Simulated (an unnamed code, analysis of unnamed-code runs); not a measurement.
## Can an added hole hop between O atoms in Sr3Ti2O7 (I4/mmm)?

Question: does an added hole stay on the O atom where it is started in Sr3Ti2O7 (I4/mmm), and if so, how high is the barrier for a hop to another O site nearby? Model: a cell of 72 host atoms.

Program: the unnamed code. Level of theory: plane-wave PAW DFT, PBEsol+U; relaxation of all atoms of a supercell at fixed charge in a uniform background; PAW set soft_1. Results are calculated unless marked as measured.

Report form: the programs' logs are mostly left out.

In doubt: warnings of the run leave room for a lower electronic state (step 3), so energies may not be the lowest and differences between runs may mislead.

### Step 1. The starting structure

The cell holds 72 atoms: 18 Sr, 12 Ti and 42 O. Its edges and angles: a = 7.772 Å, b = 11.658 Å, c = 10.474 Å, α = 100.7°, β = 100.7°, γ = 90.0°. It derives from Sr3Ti2O7 (space group I4/mmm). Nearest the centre at fractional (0.448, 0.382, 0.290): Ti52 at 1.36 Å, O22 at 1.39 Å, O60 at 1.39 Å, Sr3 at 2.31 Å, Sr15 at 2.31 Å, O57 at 2.39 Å, O45 at 2.39 Å, Ti16 at 3.07 Å.

Hubbard terms: O p 7.0 eV. They were chosen, not fitted, to curb self-interaction in the shells named, the trial site's among them. The two sites are O60 and O22. The cell's shortest repeat is 7.8 Å.

### Step 2. The cell without the carrier

The neutral cell is relaxed first, from small random displacements, so that bond lengths and moments with the carrier can be set beside those of a relaxed cell without it.

Contents of neutral.relax/input.yaml:

```yaml
crystal:
  lattice:
    - [0.0, -7.77214345, 0.0]
    - [11.65821517, 0.0, 0.0]
    - [-1.94303586, 1.94303586, 10.10694647]
  atoms:
    - { symbol: Sr, position: [0.157886, 0.105258, 0.631546] }
    - { symbol: Sr, position: [0.25, 0.166667, 0.0] }
    - { symbol: Sr, position: [0.342114, 0.228076, 0.368454] }
    - { symbol: Ti, position: [0.048903, 0.032602, 0.195613] }
    - { symbol: Ti, position: [0.451097, 0.300731, 0.804387] }
    - { symbol: O, position: [0.201875, 0.30125, 0.807499] }
    - { symbol: O, position: [0.402937, 0.268625, 0.611749] }
    - { symbol: O, position: [0.0, 0.0, 0.0] }
[... 60 atom lines left out ...]
    - { symbol: O, position: [0.548125, 0.865417, 0.192501] }
    - { symbol: O, position: [0.798125, 0.69875, 0.192501] }
    - { symbol: O, position: [0.951875, 0.80125, 0.807499] }
    - { symbol: O, position: [0.597063, 0.731375, 0.388251] }
basis:
  ecutwfc: 420
  xc_grid: 2
hamiltonian:
  xc: pbesol
  hubbard:
    sites: [{ species: O, l: p, u_eff: 7.0 }]
    projectors: ortho-atomic
  pseudopotentials: { kind: paw, paw: { folder: soft_1 }, xc_functional: pbe }
kpoints:
  mp_grid: { grid: [1, 1, 1] }
scf:
  occupations: { method: fermi_dirac, width: 0.01 }
  max_iter: 120
  lower_state_search: "off"
output:
  forces: true
relax:
  f_tol: 0.02
  max_steps: 70
  random_displacement: { amplitude: 0.04, seed: 8381 }
checkpoint:
  write: "../neutral.relax.run"
  compress: false
  write_wavefunctions: true
  write_every: 100000
```

Command:

```sh
$ dft run input.yaml --threads 8 --pin off --max-ram 17899MiB --backend cpu --events-out ev --progress --plain --runs-dir out
```

Elapsed: 88 s, on 8 threads of Arm Neoverse V2, shared host; peak memory 1.3 GiB.

The largest displacement from an ideal site is 0.095 Å. The cell has lost symmetry on the way: at this sampling the host distorts without any carrier, the carrier can change that, and the distances below mix its own distortion with the host's.

### Step 3. The hole on the first site

The nearest neighbour or neighbours of the site start displaced and the site's starting moment is changed by the carrier's spin, since a carrier doesn't trap itself in the undistorted lattice.

Contents of A.relax/input.yaml:

```yaml
crystal:
  lattice:
    - [0.0, -7.77214345, 0.0]
    - [11.65821517, 0.0, 0.0]
    - [-1.94303586, 1.94303586, 10.10694647]
  atoms:
    - { symbol: Sr, position: [0.157319, 0.10772, 0.62987] }
    - { symbol: Sr, position: [0.249877, 0.172761, -0.000171] }
    - { symbol: Sr, position: [0.341999, 0.230645, 0.369677] }
    - { symbol: Ti, position: [0.048462, 0.037204, 0.195344] }
    - { symbol: Ti, position: [0.45092, 0.305504, 0.80425] }
    - { symbol: O, position: [0.201523, 0.293217, 0.807591] }
    - { symbol: O, position: [0.402119, 0.268336, 0.611981] }
    - { symbol: O, position: [-0.000291, -0.000548, -0.000216] }
[... 60 atom lines left out ...]
    - { symbol: O, position: [0.547961, 0.863178, 0.192781] }
    - { symbol: O, position: [0.797824, 0.690488, 0.192031] }
    - { symbol: O, position: [0.951338, 0.798772, 0.806793] }
    - { symbol: O, position: [0.597122, 0.731492, 0.387594] }
total_charge: 1
basis:
  ecutwfc: 420
  xc_grid: 2
hamiltonian:
  xc: pbesol
  hubbard:
    sites: [{ species: O, l: p, u_eff: 7.0 }]
    projectors: ortho-atomic
  pseudopotentials: { kind: paw, paw: { folder: soft_1 }, xc_functional: pbe }
kpoints:
  mp_grid: { grid: [1, 1, 1] }
magnetization:
  spin_polarized: true
  initial_magnetization: 1
  spin_locking: { lock_magnetization: hard }
scf:
  occupations: { method: fermi_dirac, width: 0.01 }
  max_iter: 120
  lower_state_search: "off"
output:
  forces: true
relax:
  f_tol: 0.015
  max_steps: 70
  escape_saddle: false
checkpoint:
  write: "../A.relax.run"
  compress: false
  write_wavefunctions: true
  write_every: 100000
```

It took 5.4 min on 8 threads; peak memory 2.1 GiB; 41 min of CPU time.

The steps of the relaxation:

```tsv
step	energy less that of the first step (eV)	largest force component (eV/Å)
1	0.0000	1.7056
2	-0.1463	1.4553
3	-0.5493	0.6123
4	-0.5899	0.5094
5	-0.6348	0.2172
6	-0.6467	0.1832
7	-0.6538	0.0807
8	-0.6440	0.1504
9	-0.6603	0.0389
10	-0.6519	0.2214
11	-0.6611	0.0322
12	-0.6617	0.0145
```

Relaxation steps 8, 10 were tried and not accepted.

The atoms that moved most (Å):

```tsv
atom	dx	dy	dz	length
O22	0.045	-0.035	0.188	0.196
O58	0.045	0.035	0.163	0.172
Sr49	0.016	-0.014	0.132	0.134
O60	-0.009	-0.012	0.121	0.122
Sr3	-0.080	0.057	-0.024	0.101
Sr2	-0.074	0.032	-0.045	0.093
Sr39	-0.067	-0.053	-0.011	0.086
Sr38	-0.062	-0.026	-0.047	0.082
```

The moves above count from the input, in which the site's nearest neighbours were already displaced; the distances below compare with the cell without the carrier.

Distances from O60 without and with the hole:

```tsv
atom	without (Å)	with (Å)
Ti52	1.94	2.25
Sr49	2.45	2.46
O58	2.77	2.71
O22	2.77	2.71
```

The largest changes of the moments are 0.84 μB on O60, 0.02 μB on O58 and 0.02 μB on O22. The largest part sits on the chosen site.

### Step 4. The hole on the second site

The same start is made on the second site, to get the end of the hop.

Contents of B.relax/input.yaml:

```yaml
crystal:
  lattice:
    - [0.0, -7.77214345, 0.0]
    - [11.65821517, 0.0, 0.0]
    - [-1.94303586, 1.94303586, 10.10694647]
  atoms:
    - { symbol: Sr, position: [0.157319, 0.10772, 0.62987] }
    - { symbol: Sr, position: [0.249877, 0.172761, -0.000171] }
    - { symbol: Sr, position: [0.341999, 0.230645, 0.369677] }
[... 11 atom lines left out ...]
    - { symbol: Sr, position: [0.341974, 0.563847, 0.369658] }
[... 6 atom lines left out ...]
    - { symbol: O, position: [0.29786, 0.357205, 0.19203], spin: 1.0 }
[... 29 atom lines left out ...]
    - { symbol: Ti, position: [0.574276, 0.370603, 0.195579] }
[... 4 atom lines left out ...]
    - { symbol: O, position: [0.547939, 0.529839, 0.192698] }
[... 2 atom lines left out ...]
    - { symbol: O, position: [0.596804, 0.398242, 0.387613] }
[... 11 atom lines left out ...]
    - { symbol: O, position: [0.597122, 0.731492, 0.387594] }
total_charge: 1
basis:
  ecutwfc: 420
  xc_grid: 2
hamiltonian:
  xc: pbesol
  hubbard:
    sites: [{ species: O, l: p, u_eff: 7.0 }]
    projectors: ortho-atomic
  pseudopotentials: { kind: paw, paw: { folder: soft_1 }, xc_functional: pbe }
kpoints:
  mp_grid: { grid: [1, 1, 1] }
magnetization:
  spin_polarized: true
  initial_magnetization: 1
  spin_locking: { lock_magnetization: hard }
scf:
  occupations: { method: fermi_dirac, width: 0.01 }
  max_iter: 120
  lower_state_search: "off"
output:
  forces: true
relax:
  f_tol: 0.015
  max_steps: 70
  escape_saddle: false
checkpoint:
  write: "../B.relax.run"
  compress: false
  write_wavefunctions: true
  write_every: 100000
```

The job ended after 4 min (8 threads; peak memory 2.1 GiB; 30 min of CPU time).

Distances from O22 without and with the hole:

```tsv
atom	without (Å)	with (Å)
Ti52	1.95	2.04
Ti16	1.95	2.04
Sr3	2.56	2.65
O56	2.75	2.61
O20	2.75	2.62
```

The largest changes of the moments are 0.77 μB on O22, 0.04 μB on O56 and 0.04 μB on O20. The largest part sits on the chosen site.

### Step 5. Points on the line between the two structures

All atoms move on the straight line between the two relaxed structures, 3.44 amu^1/2 Å long in mass-weighted terms. Each point starts from the state of the point before, once from either end, so that both localised states can be followed; the midpoint is also started with the carrier shared.

Contents of A.x0500/input.yaml:

```yaml
crystal:
  lattice:
    - [0.0, -7.77214345, 0.0]
    - [11.65821517, 0.0, 0.0]
    - [-1.94303586, 1.94303586, 10.10694647]
  atoms:
    - { symbol: Sr, position: [0.156605, 0.105074, 0.629219] }
    - { symbol: Sr, position: [0.246156, 0.165039, -0.005618] }
    - { symbol: Sr, position: [0.338974, 0.22452, 0.370069] }
[... 11 atom lines left out ...]
    - { symbol: Sr, position: [0.339235, 0.566484, 0.369067] }
[... 6 atom lines left out ...]
    - { symbol: O, position: [0.302415, 0.362379, 0.201395] }
[... 29 atom lines left out ...]
    - { symbol: Ti, position: [0.551849, 0.368029, 0.185719] }
[... 4 atom lines left out ...]
    - { symbol: O, position: [0.551808, 0.529363, 0.193656] }
[... 2 atom lines left out ...]
    - { symbol: O, position: [0.587859, 0.398227, 0.391313], spin: 1.0 }
[... 11 atom lines left out ...]
    - { symbol: O, position: [0.59859, 0.732607, 0.386583] }
total_charge: 1
basis:
  ecutwfc: 420
  xc_grid: 2
hamiltonian:
  xc: pbesol
  hubbard:
    sites: [{ species: O, l: p, u_eff: 7.0 }]
    projectors: ortho-atomic
  pseudopotentials: { kind: paw, paw: { folder: soft_1 }, xc_functional: pbe }
kpoints:
  mp_grid: { grid: [1, 1, 1] }
magnetization:
  spin_polarized: true
  initial_magnetization: 1
  spin_locking: { lock_magnetization: hard }
scf:
  occupations: { method: fermi_dirac, width: 0.01 }
  max_iter: 120
  lower_state_search: "off"
output:
  forces: true
  eigenvalues: true
  eigenstates: { localisation: true }
  write_density: true
  write_potential: true
  volumetric_format: npy
checkpoint:
  read: "../A.x0375.run"
  write: "../A.x0500.run"
  compress: false
  write_wavefunctions: true
  write_every: 100000
```

The job ended after 34 s (8 threads; peak memory 2 GiB).

From eigenstates.tsv, first k-point; energies on the run's zero. The participation number counts the atoms that a state is spread over, of 72; bands count from 0.

```tsv
spin	band	energy (eV)	occupation	participation	largest share on	share
down	281	7.250	1.00	16.2	O24	0.14
down	282	7.287	1.00	23.9	O20	0.10
down	283	7.319	1.00	26.1	O12	0.08
down	284	7.358	1.00	12.4	O32	0.15
down	285	7.380	1.00	11.8	O8	0.15
down	286	7.499	1.00	6.5	O22	0.28
down	287	10.179	0.00	3.3	O60	0.52
down	288	10.453	0.00	10.9	Ti65	0.13
down	289	10.530	0.00	10.9	Ti40	0.13
down	290	10.751	0.00	16.6	Ti17	0.11
down	291	10.755	0.00	17.8	Ti17	0.10
up	282	7.246	1.00	15.9	O24	0.15
up	283	7.281	1.00	23.0	O20	0.12
up	284	7.316	1.00	26.5	O12	0.08
up	285	7.356	1.00	12.2	O32	0.15
up	286	7.378	1.00	11.4	O8	0.15
up	287	7.458	1.00	7.0	O22	0.25
up	288	10.447	0.00	12.0	Ti65	0.12
up	289	10.523	0.00	11.6	Ti40	0.13
up	290	10.742	0.00	16.5	Ti53	0.10
up	291	10.754	0.00	17.1	Ti52	0.10
up	292	10.852	0.00	13.2	Ti53	0.11
```

Under PBEsol+U (7 eV) at the zone centre alone, the highest filled state is spin down, spread over 6 of 72 atoms, and the lowest empty one, 2.68 eV above it, is spin down, spread over 3 of 72 atoms.

The largest moments in the atoms' spheres: O60 0.79, O22 0.06, O58 0.02, Ti52 -0.02, O20 0.01, O56 0.00 μB.

Spin density in the bc plane at fractional x = 0.448, through the centre, with atoms of Ti and O within 0.45 Å of it.

Values in units of 1e-2 e/Å³, 13 rows by 16 columns, each cell a mean:
```
 0.0  0.0  0.0  0.0  0.0 -0.1  0.0  0.0  0.0  0.0  0.0  0.0  0.0  0.0  0.0  0.0
 0.0  0.0  0.0  0.0  0.0  0.0  0.0  0.0  0.0  0.0  0.0  0.0  0.0  0.0  0.0  0.0
 0.0  0.0  0.0  0.0  0.0  0.0  0.0  0.1  0.0  0.0  0.0  0.0  0.0  0.0  0.0  0.0
 0.0  0.0  0.0  0.0  0.0  0.0  0.0  0.0  0.0  0.0  0.0  0.0  0.0  0.0  0.0  0.0
 0.0  0.0  0.0  0.0  0.0  0.0  0.0  0.0  0.0  0.0  0.0  0.0  0.0  0.0  0.0  0.0
 0.0  0.0  0.0  0.0  0.0  0.0  0.0  0.0  0.0  0.0  0.0  0.0  0.0  0.0  0.0  0.0
 0.0  0.0  0.0  0.0  0.0  0.1  0.5  0.3  0.0  0.0  0.0  0.0  0.0  0.0  0.0  0.0
 0.0  0.0  0.0  0.0  0.0  1.6  4.9  1.7  0.1  0.0  0.0  0.0  0.0  0.0  0.0  0.0
 0.0  0.0  0.0  0.0  0.0  1.8  4.4  1.0  0.0  0.0  0.0  0.0  0.0  0.0  0.0  0.0
 0.0  0.0  0.0  0.0 -0.1 -0.3 -0.4 -0.1  0.0  0.0  0.0  0.0  0.0  0.0  0.0  0.0
 0.0  0.0  0.0  0.0  0.0 -0.2 -0.2  0.0  0.0  0.0  0.0  0.0  0.0  0.0  0.0  0.0
 0.0  0.0  0.0  0.0  0.0 -0.1 -0.1  0.0  0.0  0.0  0.0  0.0  0.0  0.0  0.0  0.0
 0.0  0.0  0.0  0.0  0.0 -0.4  0.0  0.0  0.0  0.0  0.0  0.0  0.0  0.0  0.0  0.0
```
Columns run along b (11.7 Å), rows up along c (10.5 Å). Atoms in or near the plane, at fractional coordinates: Ti at (0.30, 0.80), O at (0.27, 0.61), O at (0.13, 0.81), Ti at (0.64, 0.80), O at (0.60, 0.61), O at (0.46, 0.81), Ti at (0.97, 0.80), O at (0.93, 0.61), O at (0.80, 0.81), O at (0.00, 0.00), O at (0.33, 0.00), O at (0.67, 0.00).

Valence density in the bc plane at fractional x = 0.448, through the centre, with atoms of Ti and O within 0.45 Å of it. It is the smooth field of the valence electrons, not physical close to the nuclei.

Values in units of 1e0 e/Å³, 13 rows by 16 columns, each cell a mean:
```
1.5 0.2 0.1 0.1 0.9 2.2 0.4 0.1 0.1 0.4 2.0 0.9 0.1 0.1 0.2 1.3
1.0 0.6 1.4 0.4 1.1 1.6 0.4 1.4 0.7 0.5 2.2 0.6 1.0 1.2 0.3 1.8
3.2 2.6 5.1 0.9 6.2 6.1 1.4 5.5 1.7 3.1 8.3 1.7 4.4 3.4 1.4 8.3
0.5 0.6 0.7 0.3 1.6 1.0 0.4 0.8 0.3 0.9 1.4 0.3 0.7 0.4 0.5 1.7
0.3 0.1 0.1 0.9 3.3 0.8 0.1 0.1 0.3 2.6 1.7 0.2 0.1 0.2 1.6 2.4
0.1 0.0 0.1 0.8 1.9 0.4 0.0 0.0 0.3 1.8 0.8 0.1 0.0 0.2 1.2 1.3
0.0 0.0 0.1 0.2 0.2 0.1 0.0 0.0 0.1 0.2 0.1 0.0 0.0 0.1 0.2 0.1
0.1 0.1 0.2 0.8 0.6 0.1 0.1 0.1 0.5 0.8 0.2 0.1 0.1 0.3 0.9 0.4
0.2 0.2 0.2 0.6 0.3 0.1 0.2 0.1 0.5 0.6 0.2 0.2 0.1 0.3 0.7 0.3
0.3 0.2 0.2 0.3 0.1 0.2 0.3 0.1 0.2 0.2 0.2 0.3 0.2 0.2 0.3 0.1
1.0 0.5 0.4 0.7 0.2 0.7 0.7 0.3 0.6 0.3 0.4 1.0 0.3 0.7 0.6 0.3
0.4 0.2 0.2 0.2 0.2 0.4 0.3 0.2 0.2 0.1 0.3 0.3 0.2 0.3 0.2 0.2
1.9 0.3 0.1 0.1 0.8 2.9 0.7 0.1 0.1 0.3 1.9 1.2 0.1 0.1 0.1 1.1
```
Columns run along b (11.7 Å), rows up along c (10.5 Å). Atoms in or near the plane, at fractional coordinates: Ti at (0.30, 0.80), O at (0.27, 0.61), O at (0.13, 0.81), Ti at (0.64, 0.80), O at (0.60, 0.61), O at (0.46, 0.81), Ti at (0.97, 0.80), O at (0.93, 0.61), O at (0.80, 0.81), O at (0.00, 0.00), O at (0.33, 0.00), O at (0.67, 0.00).

Electrostatic potential energy in the bc plane at fractional x = 0.448, through the centre, with atoms of Ti and O within 0.45 Å of it. With pseudopotentials it is smooth inside the atoms' cores, unlike the true potential.

Values in eV, 13 rows by 16 columns, each cell a mean:
```
 -1  13  13  14   6  -8  11  13  13  12  -7   6  14  13  14   1
 -7   7   1  10  -6 -12   6   1   8   0 -15  -1   4   3   7 -12
-21 -13 -25  -2 -29 -28  -7 -27  -4 -21 -30 -12 -22 -15 -10 -30
  3   9   8   7 -11  -5  10   7  11  -4  -9   8   8  11   2 -11
 13  13  13   6 -17   7  13  12  13 -11  -2  13  12  13  -1 -11
 13  12  13   8  -4  12  12  12  13  -2   8  13  12  13   4   3
 12  13  12  10  10  12  12  12  11   9  11  13  13  12   9  10
 12  14   8  -5  -1   9  12  10   1  -6   7  13  13   5  -9   2
 13  13   8  -2   4  11  12  10   2  -1   9  13  12   4  -5   6
  5   7  11  11  12   9   7  11  11  11   9   4   9  11  11  11
-13  -2  11  10  11  -6  -6  10  11  12  -1 -13   5  10  11   6
  3   9  13  13  11   3   6  12  13  12   7   4  11  13  13   9
 -5  13  12  13   8 -14   8  13  12  13  -5   3  13  12  13   4
```
Columns run along b (11.7 Å; values clipped at the 3rd and 97th percentile), rows up along c (10.5 Å). Atoms in or near the plane, at fractional coordinates: Ti at (0.30, 0.80), O at (0.27, 0.61), O at (0.13, 0.81), Ti at (0.64, 0.80), O at (0.60, 0.61), O at (0.46, 0.81), Ti at (0.97, 0.80), O at (0.93, 0.61), O at (0.80, 0.81), O at (0.00, 0.00), O at (0.33, 0.00), O at (0.67, 0.00).

Free energies from the first end:

```tsv
started from	fraction	energy (eV)	moment change on O60 (μB)	on O22 (μB)
first site	0	0.000	0.84	0.02
first site	0.125	0.025	0.83	0.02
first site	0.25	0.098	0.82	0.03
first site	0.375	0.220	0.81	0.04
first site	0.5	0.391	0.79	0.06
first site	0.625	0.609	0.77	0.08
second site	0.875	0.556	0.05	0.76
second site	0.75	0.633	0.07	0.75
second site	0.625	0.755	0.09	0.73
second site	0.5	0.391	0.79	0.06
second site	0.375	0.220	0.81	0.04
shared	0.5	0.391	0.79	0.06
second site	1	0.528	0.04	0.77
```

### Step 6. Results

```yaml
barrier_forward: 0.63 eV
barrier_backward: 0.10 eV
distance_of_the_two_sites_without_the_carrier: 2.77 Å
carrier_at_the_midpoint: on one site
```

**Reading.** On this line the hole must cross 0.63 eV to hop 2.77 Å; the second site lies 0.53 eV higher, and the way back costs 0.10 eV. At the midpoint the lowest state found keeps the carrier on one site, so the two localised curves cross in a cusp. This suggests weak coupling and a hop slower than the barrier alone implies, though U itself penalises the shared state. The start with the carrier shared fell onto one site. With an assumed attempt frequency of 1e13 per second the rate at 300 K would be 2e+02 per second for this barrier, if every crossing succeeded. A straight line need not be the lowest path, so the true barrier at this U can be lower, or higher if the ends can still break their symmetry; the top can also fall between the computed points, which would raise it. The neutral cell lost symmetry, so the energies belong to that distorted host. No run compares the localised hole with one spread in the band, so its binding is unknown and the barrier may exceed it. The program's search for lower electronic states was switched off in all runs, so that each state is followed; none is shown to be the lowest at its structure. No image-charge correction is applied; it nearly cancels along the line while the charge stays localised. Keep in mind: sampling at the zone centre alone can move energies of charged and open-shell states by tenths of an eV or more in cells of this size; the images are only 7.8 Å apart; gap and trapping depend on the U chosen (O p 7.0 eV).

[Logs are printed without paths, hosts, clocks, repeated set-up lines and the standing remarks that a program may print on its own settings, such as how far it seeks lower states.]

[Hosts, paths, dates, database ids (printed as entryN), source tags and the programs' standing remarks are cut or masked in the printed files.]
